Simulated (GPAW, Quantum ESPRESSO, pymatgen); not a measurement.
# How much do settings and programs move the PBE cell of ScSi2?, part 2 of 2

A determination of ScSi2 (Journal of Alloys Compd. 203 259 1994; from the Crystallography Open Database) has the symmetry P6/mmm by its coordinates and, in the standard setting, a = 3.6620 Å, c = 3.8790 Å; the temperature isn't stated. Of 1 other database entry left by a screen for date, conditions and known doubts (one for each paper, copies merged, outliers from papers on other subjects dropped), 1 agrees within 0.3 % on the edges; its volume differs by -0.3 %. The calculations give a static lattice, without the thermal and zero-point expansion that the measured cell holds, so a cell somewhat smaller than measured can be the better one. The base settings aren't converged: a denser mesh moves the PBE volume by -0.3 %. Before PBE is judged against this, how far do numerical settings and the program move its result?

Plane-wave DFT relaxations.

So far. Step 5 (PBE, cutoff 408 eV): PBE, cutoff 408 eV: volume error +13.1 %, against +13.2 % for PBE; the edges move by 0.06 % at most.

## 6. PBE, k-mesh 13×13×12

Level of this step: DFT, PBE, plane waves, GBRV 1.5 ultrasoft potentials, scalar-relativistic, no spin, cell and ions relaxed at zero pressure, no thermal or zero-point expansion (Quantum ESPRESSO).

This run takes the base input with another k-mesh, to see whether the cell has converged in Brillouin-zone sampling.

File pw.in:

```
&control
  calculation = 'vc-relax'
  pseudo_dir = './'
  outdir = './tmp'
  disk_io = 'none'
  tstress = .true.
  tprnfor = .true.
  forc_conv_thr = 3.89e-04
  etot_conv_thr = 1.0e-4
  nstep = 60
/
&system
  ibrav = 0
  nat = 3
  ntyp = 2
  ecutwfc = 40
  ecutrho = 240
  occupations = 'smearing'
  smearing = 'fd'
  degauss = 0.00367
/
&electrons
  conv_thr = 1.5e-08
  mixing_beta = 0.4
  electron_maxstep = 120
/
&ions
/
&cell
  press_conv_thr = 0.15
/
ATOMIC_SPECIES
  Sc 44.956 sc_pbe_v1.uspp.F.UPF
  Si 28.085 si_pbe_v1.uspp.F.UPF
CELL_PARAMETERS angstrom
  3.66200000 0.00000000 0.00000000
  -1.83100000 3.17138503 0.00000000
  0.00000000 0.00000000 3.87900000
ATOMIC_POSITIONS crystal
  Sc 0.00000000 0.00000000 0.00000000
  Si 0.33333333 0.66666667 0.50000000
  Si 0.66666667 0.33333333 0.50000000
K_POINTS automatic
  13 13 12 0 0 0
```

Command:

```sh
$ OMP_NUM_THREADS=1 mpirun -n 4 pw.x -nk 4 -in pw.in > pw.x.log
```

What it wrote:

```text
[banner, memory and clock lines left out]
Program PWSCF v.7.5 starts

          URL

     Message from routine setup:
     using ibrav=0 with symmetry is DISCOURAGED, use correct ibrav instead

     G-vector sticks info

     bravais-lattice index     =            0
     lattice parameter (alat)  =       6.9202  a.u.
     unit-cell volume          =     304.0071 (a.u.)^3
     number of atoms/cell      =            3
[...]
Computing stress (Cartesian axis) and pressure

          total   stress  (Ry/bohr**3)                   (kbar)     P=        0.06
[...]
-0.00000000   0.00000092   0.00000000           -0.00        0.14        0.00
  -0.00000000   0.00000000  -0.00000067           -0.00        0.00       -0.10

     Message from routine punch:
     Nothing written, as per user request (disk_io='none')

     [... timings left out ...]
Note: The following floating-point exceptions are signalling: IEEE_UNDERFLOW_FLAG
[key lines of the parts left out:]
!    total energy              =    -113.60049781 Ry
the Fermi energy is    10.8588 ev
convergence has been achieved in  11 iterations
```

It took 1.9 min on 4 MPI ranks of Arm Neoverse V1, shared host; peak memory 0.34 GiB.

Conventional cell: a = 4.0305 Å (+10.06 %), c = 3.6145 Å (-6.82 %); volume 16.950 Å³ an atom.

PBE, k-mesh 13×13×12: volume error +12.9 %, against +13.2 % for PBE; the edges move by 0.16 % at most.

## 7. PBE (GPAW)

PBE is run once more in GPAW, as an independent check.

An ASE script drives it: GPAW 26.7.0, plane waves to 700 eV, k-mesh 10×10×9, Fermi–Dirac 0.05 eV, symmetry fixed, BFGS on atoms and cell to 0.01 eV/Å.

Command:

```sh
$ OMP_NUM_THREADS=1 mpirun -n 4 gpaw python run.py > run.log
```

What it wrote:

```text
Step     Time          Energy          fmax
BFGS:    0 --:--:--      -15.717325        3.475984
BFGS:    1 --:--:--      -16.020134        2.635098
BFGS:    2 --:--:--      -16.498938        0.625528
[...]
BFGS:    8 --:--:--      -16.609544        0.055247
BFGS:    9 --:--:--      -16.609948        0.006770
converged: True
cell: [  4.03993   4.03993   3.61484  90.       90.      120.     ]
pressure (GPa): 0.017
```

Conventional cell: a = 4.0399 Å (+10.32 %), c = 3.6148 Å (-6.81 %); volume 17.031 Å³ an atom.

PBE (GPAW): volume error +13.4 %, against +13.2 % for PBE; the edges move by 0.17 % at most.

## 8. PBE (QE, PseudoDojo)

Quantum ESPRESSO runs PBE again with another set of potentials, PseudoDojo 0.4.1 norm-conserving, and a cutoff of 1143 eV that wasn't tested.

pw.in: that of step 6 with these lines changed.

```diff
@@ -15,4 +15,4 @@
   ntyp = 2
-  ecutwfc = 40
-  ecutrho = 240
+  ecutwfc = 84
+  ecutrho = 336
   occupations = 'smearing'
@@ -32,4 +32,4 @@
 ATOMIC_SPECIES
-  Sc 44.956 sc_pbe_v1.uspp.F.UPF
-  Si 28.085 si_pbe_v1.uspp.F.UPF
+  Sc 44.956 Sc.upf
+  Si 28.085 Si.upf
 CELL_PARAMETERS angstrom
@@ -43,2 +43,2 @@
 K_POINTS automatic
-  13 13 12 0 0 0
+  10 10 9 0 0 0
```

Command:

```sh
$ OMP_NUM_THREADS=1 mpirun -n 4 pw.x -nk 4 -in pw.in > pw.x.log
```

What it wrote:

```text
[banner, memory and clock lines left out]
Program PWSCF v.7.5 starts

          URL

     Message from routine setup:
     using ibrav=0 with symmetry is DISCOURAGED, use correct ibrav instead

     G-vector sticks info

     bravais-lattice index     =            0
     lattice parameter (alat)  =       6.9202  a.u.
     unit-cell volume          =     304.0071 (a.u.)^3
     number of atoms/cell      =            3
[...]
0.00000000   0.00000000   0.00000125            0.00        0.00        0.18

     Message from routine punch:
     Nothing written, as per user request (disk_io='none')

     [... timings left out ...]
Note: The following floating-point exceptions are signalling: IEEE_UNDERFLOW_FLAG
Note: The following floating-point exceptions are signalling: IEEE_UNDERFLOW_FLAG
Note: The following floating-point exceptions are signalling: IEEE_UNDERFLOW_FLAG
Note: The following floating-point exceptions are signalling: IEEE_UNDERFLOW_FLAG
[key lines of the parts left out:]
!    total energy              =    -113.79822110 Ry
the Fermi energy is    10.7966 ev
convergence has been achieved in  14 iterations
```

It took 2.9 min on 4 MPI ranks; peak memory 0.33 GiB.

Conventional cell: a = 4.0337 Å (+10.15 %), c = 3.6213 Å (-6.64 %); volume 17.009 Å³ an atom.

PBE (QE, PseudoDojo): volume error +13.3 %, against +13.2 % for PBE; the edges move by 0.03 % at most.

## 9. Side by side

| run | Δa (%) | Δc (%) | c/a | ΔV (%) | wall time |
| --- | --- | --- | --- | --- | --- |
| PBE | +10.13 | -6.67 | 0.8977 | +13.2 | 55 s |
| PBE, k-mesh 5×5×4 | +9.21 | -4.88 | 0.9226 | +13.5 | 19 s |
| PBE, cutoff 735 eV | +10.15 | -6.66 | 0.8976 | +13.3 | 1.7 min |
| PBE, cutoff 408 eV | +10.07 | -6.64 | 0.8985 | +13.1 | 37 s |
| PBE, k-mesh 13×13×12 | +10.06 | -6.82 | 0.8968 | +12.9 | 1.9 min |
| PBE (GPAW) | +10.32 | -6.81 | 0.8948 | +13.4 | – |
| PBE (QE, PseudoDojo) | +10.15 | -6.64 | 0.8978 | +13.3 | 2.9 min |

The measured c/a is 1.0593. Quantum ESPRESSO times are on 4 MPI ranks of Arm Neoverse V1, shared host.

## 10. Results

| Quantity | Value |
| --- | --- |
| measured volume | 15.016 Å³ an atom |
| PBE, base settings | 16.998 Å³ an atom (+13.2 %) |
| range over the runs of the table | +12.9 to +13.5 % |

Among the runs of the table, settings and programs move the PBE volume by 0.3 points at most (PBE, k-mesh 13×13×12) and single edges by 1.79 %, against a volume error of +13.2 % in the base run. A denser mesh and a higher cutoff move no edge by more than 0.16 %, so the base run isn't converged beyond that, and a plateau wasn't shown. Across programs and their potentials the volume differs by +0.2 points (PBE (GPAW)) and +0.1 points (PBE (QE, PseudoDojo)); their own cutoffs and meshes weren't tested, so this compares set-ups and not programs. Thermal and zero-point motion add to the measured volume, from a few tenths of a percent in stiff or open networks to a few percent in soft salts, soft metals and crystals of the lightest elements. A static lattice lacks it, so the fair target lies below the measured volume, by an amount that wasn't calculated. The other entries differ from the reference by up to 0.3 % in volume. All levels shown miss the measured volume to the same side. That can come from the entry (sample, temperature, coordinates) or from the electronic state as well as from the functionals, and the runs don't tell which. The series held 12 more runs that this account leaves out, of which 2 used unsound settings on purpose. Their results may lie outside the ranges given here.

[Logs are printed without paths, hosts, clocks, repeated set-up lines and the standing remarks that a program may print on its own settings, such as how far it seeks lower states.]

[Hosts, paths, dates, database ids (printed as entryN), source tags and the programs' standing remarks are cut or masked in the printed files.]

[Quantum ESPRESSO's closing line is left out.]
